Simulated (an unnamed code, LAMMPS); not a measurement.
**Charge trapping in glassy 74P2O5-13Na2O-13CaO (mol %) (134 atoms)**

Aim: add and remove one electron in glassy 74P2O5-13Na2O-13CaO (mol %) (134 atoms), with atoms held and relaxed, and read trapping energy and localisation.

Main program and level: unnamed code; Kohn-Sham DFT, PBE, PAW (set soft_2), plane waves.

### Step 1. Starting point

The cell holds 134 atoms: 34 P, 6 Na, 3 Ca and 91 O. Its edges and angles: a = 12.324 Å, b = 12.324 Å, c = 12.324 Å, α = 90.0°, β = 90.0°, γ = 90.0°. 134 atoms (34 P, 6 Na, 3 Ca, 91 O) placed at random at 2.45 g/cm³, melted at 4000 K for 10 ps at fixed volume with the Morse and Coulomb pair potential with partial charges (Pedone, Malavasi, Menziani, Cormack and Segre, J. Phys. Chem. B 110, 11780 (2006)). Quenched from 4000 K to 300 K at 500 K/ps and fixed volume, held 10 ps at zero pressure.

What the set-up can't give: The quench rate of 500 K/ps far exceeds what a furnace or splat quench reaches, so expect more defects and frozen-in strain than in a real sample. The starting topology of bonds comes from the classical model, and needn't be the one that DFT or experiment would give. Only the Γ point is sampled, in a cell whose shortest periodic width is 12 Å.

### Step 2. Single point at the start

The forces at the start show how far the geometry lies from a minimum of this functional.

The input, input.yaml:

```yaml
crystal:
  lattice:
    - [12.32428, 0.0, 0.0]
    - [0.0, 12.32428, 0.0]
    - [0.0, 0.0, 12.32428]
  atoms:
    - { symbol: P, position: [0.20002, 0.74606, 0.07942] }
    - { symbol: P, position: [0.23548, 0.21591, 0.7584] }
    - { symbol: P, position: [0.78716, 0.60114, 0.90956] }
    - { symbol: P, position: [0.5489, 0.66767, 0.24021] }
    - { symbol: P, position: [0.73876, 0.36487, 0.33666] }
    - { symbol: P, position: [0.88207, 0.09361, 0.98132] }
    - { symbol: P, position: [0.17061, 0.86912, 0.27051] }
    - { symbol: P, position: [0.23556, 0.82941, 0.65198] }
    - { symbol: P, position: [0.59408, 0.28166, 0.15832] }
    - { symbol: P, position: [0.44858, 0.62491, 0.82047] }
    - { symbol: P, position: [0.29654, 0.06411, 0.36926] }
    - { symbol: P, position: [0.90072, 0.7753, 0.79861] }
    - { symbol: P, position: [0.88224, 0.29531, 0.64843] }
    - { symbol: P, position: [0.48454, 0.9572, 0.96166] }
    - { symbol: P, position: [0.12158, 0.86209, 0.87126] }
    - { symbol: P, position: [0.46446, 0.21302, 0.63813] }
    - { symbol: P, position: [0.97566, 0.97973, 0.17191] }
    - { symbol: P, position: [0.6562, 0.2968, 0.91596] }
    - { symbol: P, position: [0.52489, 0.45679, 0.6529] }
    - { symbol: P, position: [0.7465, 0.90656, 0.45342] }
    - { symbol: P, position: [0.81848, 0.97522, 0.67939] }
    - { symbol: P, position: [0.62037, 0.08203, 0.78679] }
    - { symbol: P, position: [0.16246, 0.06041, 0.57162] }
    - { symbol: P, position: [0.00083, 0.48785, 0.99153] }
    - { symbol: P, position: [0.39289, 0.58767, 0.06071] }
    - { symbol: P, position: [0.96687, 0.80688, 0.41634] }
    - { symbol: P, position: [0.00703, 0.26679, 0.86071] }
    - { symbol: P, position: [0.23, 0.63416, 0.36828] }
    - { symbol: P, position: [0.30916, 0.13996, 0.99069] }
    - { symbol: P, position: [0.45581, 0.84803, 0.56902] }
    - { symbol: P, position: [0.22117, 0.30132, 0.32347] }
    - { symbol: P, position: [0.45732, 0.61834, 0.4718] }
    [... 96 atom lines left out ...]
    - { symbol: O, position: [0.6617, 0.63156, 0.22945] }
    - { symbol: O, position: [0.1378, 0.97964, 0.87513] }
    - { symbol: O, position: [0.91846, 0.04052, 0.68875] }
    - { symbol: O, position: [0.19546, 0.36296, 0.0312] }
    - { symbol: O, position: [0.17766, 0.139, 0.66696] }
    - { symbol: O, position: [0.47112, 0.18708, 0.52142] }
kpoints:
  mp_grid: { grid: [1, 1, 1] }
hamiltonian:
  xc: pbe
scf:
  occupations: { method: fixed }
output:
  forces: true
```

On the command line:

```console
> dft run input.yaml --threads 4 --pin off --max-ram 8192MiB --backend cpu --events-out ev --progress --plain --runs-dir out
```

Numbers of over 12 decimals in the logs are rounded to 6 here.

What it wrote:

```text
[...]
Pseudopotentials: kind: paw
Pseudopotential: P, paw, valence charge 5, recommended cutoff 420 eV (normal), P.paw
Pseudopotential: Na, paw, valence charge 9, recommended cutoff 420 eV (normal), Na.paw
Pseudopotential: Ca, paw, valence charge 10, recommended cutoff 420 eV (normal), Ca.paw
Pseudopotential: O, paw, valence charge 6, recommended cutoff 420 eV (normal), O.paw
[...]
Crystal: 134 atoms, lattice volume = 1871.909 Å³
Basis set: ecut = 420 eV, 36449 PW (Γ), exchange–correlation on 180×180×180 points (8 copies of the dense FFT grid, shifted against one another)
Bands: 534, of which v1, the nominal top of the filled ones, is band 400 counted from 1 (399 counted from 0)
Symmetry: 1 space group operations
Space group: P1 (ITA 1), of the structure as read, at distance tolerance 1.2e-4 Å
k-points: 1
[...]
Initial density: superposition of atomic densities (neutral atoms: chi_scale 0, normalization atom), corrected by the library's trained network
Initial wavefunctions: pseudopotential atomic-orbital guess
[...]
SCF iter   1: F=—  HF=-91725.076123 eV  |F-HF|=—  |Δ(HF+E_count)|=         —  Δρ=6.10e-3  dr2=1.29e0  ethr=1.77e-3  ⟨swp⟩=8.0  Hψ=1961  notcnv=0  defer=132
preconditioner: auto → Resta (q_TF=auto, 2.368 Å⁻¹)  ε∞=2.9  [insulator: Δε(μ)=1.935 eV  Ē_g=17.375 eV  n_scr=436 (ndim 8)  ℏωp=24.0 eV  f_vac=0.206  ε∞_Penn≈2.9]
SCF iter   2: F=—  HF=-91724.746601 eV  |F-HF|=—  |Δ(HF+E_count)|=   3.30e-1  Δρ=3.29e-3  dr2=2.96e-1  ethr=1.61e-4  ⟨swp⟩=3.0  Hψ=867  notcnv=0  defer=132
SCF iter   3: F=—  HF=-91724.666746 eV  |F-HF|=—  |Δ(HF+E_count)|=   7.99e-2  Δρ=1.53e-3  dr2=9.37e-2  ethr=3.71e-5  ⟨swp⟩=3.0  Hψ=829  notcnv=0  defer=124
automatic band count: iteration 3 solves 526 bands in place of 534: the levels show a gap, and the empty bands left out lie too high to hold charge; the band table lists the bands solved (type scf.n_extra_bands for more)
SCF iter   4: F=—  HF=-91724.635947 eV  |F-HF|=—  |Δ(HF+E_count)|=   3.08e-2  Δρ=6.79e-4  dr2=9.99e-3  ethr=1.17e-5  ⟨swp⟩=4.0  Hψ=757  notcnv=0  defer=124
SCF iter   5: F=—  HF=-91724.634378 eV  |F-HF|=—  |Δ(HF+E_count)|=   1.57e-3  Δρ=3.68e-4  dr2=2.25e-3  ethr=1.25e-6  ⟨swp⟩=3.0  Hψ=953  notcnv=0  defer=124
[...]
SCF iter  10: F=—  HF=-91724.639058 eV  |F-HF|=—  |Δ(HF+E_count)|=   2.33e-7  Δρ=3.75e-6  dr2=2.34e-7  ethr=1.10e-10  ⟨swp⟩=3.0  Hψ=856  notcnv=0  defer=123
SCF iter  11: F=-91724.639058 eV  HF=-91724.639058 eV  |F-HF|=1.35e-8  |Δ(HF+E_count)|=   3.80e-8  Δρ=8.77e-7  dr2=1.75e-8  ethr=1.25e-11  ⟨swp⟩=6.0  Hψ=1712  notcnv=0
SCF 1 converged in 11 iterations: F = -91724.639058 eV  dr2 = 1.75e-8
[...]
SCF converged after 11 iterations
Free energy (F): -91724.639058 eV
Harris-Foulkes:  -91724.639058 eV  (|F-HF|=1.35e-8)
Internal energy: -91724.639058 eV  (E = F + TS)
E sigma→0 (E₀):  -91724.639058 eV
Fermi energy:    4.493923 eV
--- Per-component energies (eV) ---
[...]
Σ components = -91724.639058   (vs F -91724.639058, Δ=0.00e0)
--- Forces (eV/Å), atoms counted from 1 ---
  atom   1  P     -6.27928906    -1.53389413     3.16395458
  atom   2  P      0.92992050     4.84838350     1.23732149
  atom   3  P     -0.54877395    -2.00458510     0.61056912
  atom   4  P      2.16888854     3.05153499     0.27274579
[...]
atom 134  O      0.10228762     0.02338245     0.09266504
  max |Σ_I F_I| component: 4.45e-5 eV/Å
```

It took 19 s on 4 threads of Intel Xeon Platinum 8488C (Sapphire Rapids), shared host; peak memory 2.7 GiB; 69 s of CPU time.

The r.m.s. force at the start is 1.8 eV/Å.

### Step 3. Relaxation

The atoms are relaxed in the fixed cell, aiming at the force tolerance of the input.

The input, input.yaml:

```yaml
crystal:
  lattice:
    - [12.32428, 0.0, 0.0]
    - [0.0, 12.32428, 0.0]
    - [0.0, 0.0, 12.32428]
  atoms:
    [... the 134 atom lines of step 2 ...]
kpoints:
  mp_grid: { grid: [1, 1, 1] }
hamiltonian:
  xc: pbe
scf:
  occupations: { method: fixed }
output:
  forces: true
relax:
  f_tol: 0.05
  max_steps: 120
```

What it wrote:

```text
[...]
Crystal: 134 atoms, lattice volume = 1871.909 Å³
Basis set: ecut = 420 eV, 36449 PW (Γ), exchange–correlation on 180×180×180 points (8 copies of the dense FFT grid, shifted against one another)
Bands: 534, of which v1, the nominal top of the filled ones, is band 400 counted from 1 (399 counted from 0)
Symmetry: 1 space group operations
[...]
k-points: 1
[...]
SCF iter   1: F=—  HF=-91725.076143 eV  |F-HF|=—  |Δ(HF+E_count)|=         —  Δρ=6.10e-3  dr2=1.29e0  ethr=1.77e-3  ⟨swp⟩=8.0  Hψ=1961  notcnv=0  defer=132
[...]
SCF iter   7: F=-91724.639036 eV  HF=-91724.639048 eV  |F-HF|=1.21e-5  |Δ(HF+E_count)|=   5.48e-5  Δρ=5.52e-5  dr2=4.93e-5  ethr=7.81e-9  ⟨swp⟩=4.0  Hψ=1878  notcnv=0
SCF 1 converged in 7 iterations: F = -91724.639036 eV  dr2 = 4.93e-5
[...]
relax step   1: F+E_penalty+E_count = -91724.63903600 eV  Δ(F+E_penalty+E_count) = +0.000e0 eV  max|allowed force component| = 6.915e0 eV/Å  Δτ_max = 0.0000 Å  (7 SCF iters, dr2 threshold 6.25e-5 eV, accepted)
[... from here on, the SCF cycles and remarks between the steps are left out ...]
relax step   2: F+E_penalty+E_count = -91731.78870988 eV  Δ(F+E_penalty+E_count) = -7.150e0 eV  max|allowed force component| = 5.040e0 eV/Å  Δτ_max = 0.1909 Å  (7 SCF iters, dr2 threshold 1.00e-4 eV, accepted)
relax step   3: F+E_penalty+E_count = -91738.09195811 eV  Δ(F+E_penalty+E_count) = -6.303e0 eV  max|allowed force component| = 1.806e0 eV/Å  Δτ_max = 0.1951 Å  (7 SCF iters, dr2 threshold 1.00e-4 eV, accepted)
relax step   4: F+E_penalty+E_count = -91740.50118545 eV  Δ(F+E_penalty+E_count) = -2.409e0 eV  max|allowed force component| = 9.426e-1 eV/Å  Δτ_max = 0.1948 Å  (7 SCF iters, dr2 threshold 1.00e-4 eV, accepted)
relax step   5: F+E_penalty+E_count = -91741.90387123 eV  Δ(F+E_penalty+E_count) = -1.403e0 eV  max|allowed force component| = 7.179e-1 eV/Å  Δτ_max = 0.1949 Å  (7 SCF iters, dr2 threshold 1.00e-4 eV, accepted)
relax step   6: F+E_penalty+E_count = -91742.73154367 eV  Δ(F+E_penalty+E_count) = -8.277e-1 eV  max|allowed force component| = 5.186e-1 eV/Å  Δτ_max = 0.1949 Å  (7 SCF iters, dr2 threshold 1.00e-4 eV, accepted)
relax step   7: F+E_penalty+E_count = -91743.19909537 eV  Δ(F+E_penalty+E_count) = -4.676e-1 eV  max|allowed force component| = 4.696e-1 eV/Å  Δτ_max = 0.2000 Å  (7 SCF iters, dr2 threshold 1.00e-4 eV, accepted)
relax step   8: F+E_penalty+E_count = -91743.48963378 eV  Δ(F+E_penalty+E_count) = -2.905e-1 eV  max|allowed force component| = 4.057e-1 eV/Å  Δτ_max = 0.1949 Å  (7 SCF iters, dr2 threshold 1.00e-4 eV, accepted)
relax step   9: F+E_penalty+E_count = -91743.64537148 eV  Δ(F+E_penalty+E_count) = -1.557e-1 eV  max|allowed force component| = 5.541e-1 eV/Å  Δτ_max = 0.1949 Å  (7 SCF iters, dr2 threshold 1.00e-4 eV, accepted)
relax step  10: F+E_penalty+E_count = -91743.77169814 eV  Δ(F+E_penalty+E_count) = -1.263e-1 eV  max|allowed force component| = 4.021e-1 eV/Å  Δτ_max = 0.0998 Å  (6 SCF iters, dr2 threshold 1.00e-4 eV, accepted)
relax step  11: F+E_penalty+E_count = -91744.05186932 eV  Δ(F+E_penalty+E_count) = -2.802e-1 eV  max|allowed force component| = 7.291e-1 eV/Å  Δτ_max = 0.2000 Å  (7 SCF iters, dr2 threshold 8.51e-5 eV, accepted)
relax step  12: F+E_penalty+E_count = -91744.31504021 eV  Δ(F+E_penalty+E_count) = -2.632e-1 eV  max|allowed force component| = 5.273e-1 eV/Å  Δτ_max = 0.2000 Å  (7 SCF iters, dr2 threshold 1.00e-4 eV, accepted)
relax step  13: F+E_penalty+E_count = -91744.36759572 eV  Δ(F+E_penalty+E_count) = -5.256e-2 eV  max|allowed force component| = 4.116e-1 eV/Å  Δτ_max = 0.0951 Å  (6 SCF iters, dr2 threshold 1.00e-4 eV, accepted)
relax step  14: F+E_penalty+E_count = -91744.31031972 eV  Δ(F+E_penalty+E_count) = +5.728e-2 eV  max|allowed force component| = 8.397e-1 eV/Å  Δτ_max = 0.2000 Å  (7 SCF iters, dr2 threshold 8.86e-5 eV, rejected (line search))
relax step  15: F+E_penalty+E_count = -91744.52796710 eV  Δ(F+E_penalty+E_count) = -1.604e-1 eV  max|allowed force component| = 1.583e-1 eV/Å  Δτ_max = 0.0968 Å  (10 SCF iters, accepted)
relax step  16: F+E_penalty+E_count = -91744.54843025 eV  Δ(F+E_penalty+E_count) = -2.046e-2 eV  max|allowed force component| = 2.646e-1 eV/Å  Δτ_max = 0.0971 Å  (7 SCF iters, dr2 threshold 3.71e-6 eV, accepted)
relax step  17: F+E_penalty+E_count = -91744.57982826 eV  Δ(F+E_penalty+E_count) = -3.140e-2 eV  max|allowed force component| = 2.602e-1 eV/Å  Δτ_max = 0.0430 Å  (6 SCF iters, dr2 threshold 1.04e-5 eV, accepted)
relax step  18: F+E_penalty+E_count = -91744.60116925 eV  Δ(F+E_penalty+E_count) = -2.134e-2 eV  max|allowed force component| = 2.648e-1 eV/Å  Δτ_max = 0.0436 Å  (5 SCF iters, dr2 threshold 6.54e-5 eV, accepted)
relax step  19: F+E_penalty+E_count = -91744.61757182 eV  Δ(F+E_penalty+E_count) = -1.640e-2 eV  max|allowed force component| = 2.649e-1 eV/Å  Δτ_max = 0.0584 Å  (6 SCF iters, dr2 threshold 6.78e-5 eV, accepted)
relax step  20: F+E_penalty+E_count = -91744.63349460 eV  Δ(F+E_penalty+E_count) = -1.592e-2 eV  max|allowed force component| = 2.032e-1 eV/Å  Δτ_max = 0.0821 Å  (6 SCF iters, dr2 threshold 7.02e-5 eV, accepted)
relax step  21: F+E_penalty+E_count = -91744.64886511 eV  Δ(F+E_penalty+E_count) = -1.537e-2 eV  max|allowed force component| = 1.620e-1 eV/Å  Δτ_max = 0.0852 Å  (6 SCF iters, dr2 threshold 2.43e-5 eV, accepted)
relax step  22: F+E_penalty+E_count = -91744.51594181 eV  Δ(F+E_penalty+E_count) = +1.329e-1 eV  max|allowed force component| = 4.832e-1 eV/Å  Δτ_max = 0.2000 Å  (8 SCF iters, dr2 threshold 1.54e-5 eV, rejected (line search))
relax step  23: F+E_penalty+E_count = -91744.68532423 eV  Δ(F+E_penalty+E_count) = -3.646e-2 eV  max|allowed force component| = 1.133e-1 eV/Å  Δτ_max = 0.0956 Å  (10 SCF iters, accepted)
relax step  24: F+E_penalty+E_count = -91744.69724492 eV  Δ(F+E_penalty+E_count) = -1.192e-2 eV  max|allowed force component| = 1.046e-1 eV/Å  Δτ_max = 0.0655 Å  (7 SCF iters, dr2 threshold 6.29e-6 eV, accepted)
relax step  25: F+E_penalty+E_count = -91744.71591592 eV  Δ(F+E_penalty+E_count) = -1.867e-2 eV  max|allowed force component| = 1.994e-1 eV/Å  Δτ_max = 0.1317 Å  (7 SCF iters, dr2 threshold 5.35e-6 eV, accepted)
relax step  26: F+E_penalty+E_count = -91744.73198521 eV  Δ(F+E_penalty+E_count) = -1.607e-2 eV  max|allowed force component| = 6.770e-1 eV/Å  Δτ_max = 0.1969 Å  (7 SCF iters, dr2 threshold 3.38e-5 eV, accepted)
relax step  27: F+E_penalty+E_count = -91744.75433491 eV  Δ(F+E_penalty+E_count) = -2.235e-2 eV  max|allowed force component| = 5.461e-1 eV/Å  Δτ_max = 0.0294 Å  (5 SCF iters, dr2 threshold 1.00e-4 eV, accepted)
relax step  28: F+E_penalty+E_count = -91744.79970539 eV  Δ(F+E_penalty+E_count) = -4.537e-2 eV  max|allowed force component| = 4.204e-1 eV/Å  Δτ_max = 0.1904 Å  (6 SCF iters, dr2 threshold 1.00e-4 eV, accepted)
[...]
relax step  34: F+E_penalty+E_count = -91744.93212303 eV  Δ(F+E_penalty+E_count) = -4.683e-3 eV  max|allowed force component| = 1.243e-1 eV/Å  Δτ_max = 0.0385 Å  (9 SCF iters, accepted)
[...]
relax step  36: F+E_penalty+E_count = -91744.94709604 eV  Δ(F+E_penalty+E_count) = -9.588e-3 eV  max|allowed force component| = 1.041e-1 eV/Å  Δτ_max = 0.1074 Å  (9 SCF iters, accepted)
[...]
relax step  49: F+E_penalty+E_count = -91745.33953374 eV  Δ(F+E_penalty+E_count) = -9.220e-3 eV  max|allowed force component| = 1.291e-1 eV/Å  Δτ_max = 0.0270 Å  (6 SCF iters, dr2 threshold 1.97e-5 eV, accepted)
relax step  50: F+E_penalty+E_count = -91745.34711745 eV  Δ(F+E_penalty+E_count) = -7.584e-3 eV  max|allowed force component| = 1.017e-1 eV/Å  Δτ_max = 0.0244 Å  (6 SCF iters, dr2 threshold 8.31e-6 eV, accepted)
relax step  51: F+E_penalty+E_count = -91745.35259910 eV  Δ(F+E_penalty+E_count) = -5.482e-3 eV  max|allowed force component| = 1.013e-1 eV/Å  Δτ_max = 0.0199 Å  (6 SCF iters, dr2 threshold 5.15e-6 eV, accepted)
relax step  52: F+E_penalty+E_count = -91745.35920938 eV  Δ(F+E_penalty+E_count) = -6.610e-3 eV  max|allowed force component| = 9.842e-2 eV/Å  Δτ_max = 0.0291 Å  (6 SCF iters, dr2 threshold 6.37e-6 eV, accepted)
relax step  53: F+E_penalty+E_count = -91745.36549920 eV  Δ(F+E_penalty+E_count) = -6.290e-3 eV  max|allowed force component| = 7.701e-2 eV/Å  Δτ_max = 0.0370 Å  (6 SCF iters, dr2 threshold 9.14e-6 eV, accepted)
relax step  54: F+E_penalty+E_count = -91745.37034313 eV  Δ(F+E_penalty+E_count) = -4.844e-3 eV  max|allowed force component| = 6.325e-2 eV/Å  Δτ_max = 0.0303 Å  (6 SCF iters, dr2 threshold 3.63e-6 eV, accepted)
relax step  55: F+E_penalty+E_count = -91745.37500260 eV  Δ(F+E_penalty+E_count) = -4.659e-3 eV  max|allowed force component| = 7.174e-2 eV/Å  Δτ_max = 0.0394 Å  (9 SCF iters, accepted)
relax step  56: F+E_penalty+E_count = -91745.37893709 eV  Δ(F+E_penalty+E_count) = -3.934e-3 eV  max|allowed force component| = 5.618e-2 eV/Å  Δτ_max = 0.0409 Å  (6 SCF iters, dr2 threshold 3.47e-6 eV, accepted)
relax step  57: F+E_penalty+E_count = -91745.38200213 eV  Δ(F+E_penalty+E_count) = -3.065e-3 eV  max|allowed force component| = 6.878e-2 eV/Å  Δτ_max = 0.0388 Å  (9 SCF iters, accepted)
relax step  58: F+E_penalty+E_count = -91745.38489070 eV  Δ(F+E_penalty+E_count) = -2.889e-3 eV  max|allowed force component| = 5.044e-2 eV/Å  Δτ_max = 0.0422 Å  (6 SCF iters, dr2 threshold 2.90e-6 eV, accepted)
relax step  59: F+E_penalty+E_count = -91745.38762713 eV  Δ(F+E_penalty+E_count) = -2.736e-3 eV  max|allowed force component| = 4.423e-2 eV/Å  Δτ_max = 0.0385 Å  (9 SCF iters, accepted)
SCF converged after 9 iterations
Free energy (F): -91745.387627 eV
[...]
Internal energy: -91745.387627 eV  (E = F + TS)
E sigma→0 (E₀):  -91745.387627 eV
Fermi energy:    3.082934 eV
[...]
--- Forces (eV/Å), atoms counted from 1 ---
  atom   1  P     -0.03281861    -0.01683850     0.00259867
  atom   2  P      0.01898540    -0.03201574     0.00177342
  atom   3  P     -0.02179583     0.01563801     0.00375497
  atom   4  P      0.02458692    -0.00679692    -0.00454632
  atom   5  P      0.00245830     0.00233291    -0.01909242
  atom   6  P      0.02625431     0.01560451    -0.02531432
  atom   7  P      0.00010242     0.00300180     0.02153325
  atom   8  P     -0.01052340     0.00151181    -0.00677175
  atom   9  P     -0.00897162    -0.01941711    -0.01029470
  atom  10  P     -0.00054458    -0.00085114     0.01370520
  atom  11  P      0.00636556    -0.00169289     0.00467783
  atom  12  P      0.00466460     0.00679416     0.02464693
  atom  13  P      0.01441661     0.00086206    -0.00683674
  atom  14  P      0.00968659    -0.01129350     0.01791806
[...]
atom 133  O     -0.00082641     0.01235449    -0.00072028
  atom 134  O     -0.00009110     0.00256203     0.00852309
  max |Σ_I F_I| component: 3.35e-5 eV/Å
--- Relaxed structure (59 steps of the walk, 57 accepted, 0 SCFs on fresh bases) ---
  F+E_penalty+E_count = -91745.38762713 eV   max|allowed force component| = 4.423e-2 eV/Å
  atoms:
    - { symbol: P, position: [0.188053, 0.725163, 0.090900] }
    - { symbol: P, position: [0.194127, 0.196327, 0.766630] }
    - { symbol: P, position: [0.789911, 0.590379, 0.891144] }
    - { symbol: P, position: [0.537103, 0.688903, 0.250895] }
[...]
- { symbol: O, position: [0.541955, 0.231133, 0.507929] }
```

Wall time 11 min (4 threads); peak memory 2.7 GiB.

The relaxation converged after 59 steps, 20.7 eV below its start, with a largest force component of 0.044 eV/Å.

(Part 1 of 4 ends here.)

[Logs are printed without paths, hosts, clocks, repeated set-up lines and the standing remarks that a program may print on its own settings, such as how far it seeks lower states.]

[Hosts, paths, dates, database ids (printed as entryN), source tags and the programs' standing remarks are cut or masked in the printed files.]
